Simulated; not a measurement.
# Direct or indirect: Te2Mo sheet (P-6m2)

```
CELL_PARAMETERS angstrom
3.55486 0.00000 0.00000
-1.77743 3.07860 0.00000
0.00000 0.00000 18.62000
ATOMIC_POSITIONS crystal
Te 0.33333 0.66667 0.59710
Te 0.33333 0.66667 0.40290
Mo 0.00000 0.00000 0.50000
```

Method: PBE, independent particles, without spin-orbit coupling, line width 0.15 eV (Gaussian). The band structure gives a fundamental gap of 1.08 eV. The spectrum of vertical transitions near the edge:

```
E (eV)  absorbance (%), E ∥ xy
  0.60                    0.00
  0.72                    0.00
  0.84                    0.05
  0.96                    0.53
  1.08                    2.10
  1.20                    3.76
  1.32                    4.41
  1.44                    5.16
  1.56                    8.15
  1.68                   13.95
  1.80                   15.89
  1.92                   11.80
  2.04                    9.50
  2.16                    9.92
  2.28                   10.56
```

(1) Is the gap direct or indirect, and about where do vertical transitions set in?

Results:

(1) Direct: the band path has its least direct gap at the fundamental one, 1.08 eV, and the curves rise from there. Lines are broadened by 0.15 eV, which spreads the edge.

Cells made by substitution are models, which may or may not match a known phase.

Measured cost of the runs behind these results (PBE, Te2Mo, 3 atoms, k-mesh 7×7×1, cutoff 420 eV), all on 4 threads of Arm Neoverse V2, shared host:

| run | dense mesh | wall time |
| --- | --- | --- |
| cell relaxation | – | 7.7 s |
| SCF and bands | – | 3.3 s |
| SCF and optical response | 18×18×1 | 38 s |

[Logs are printed without paths, hosts, clocks, repeated set-up lines and the standing remarks that a program may print on its own settings, such as how far it seeks lower states.]
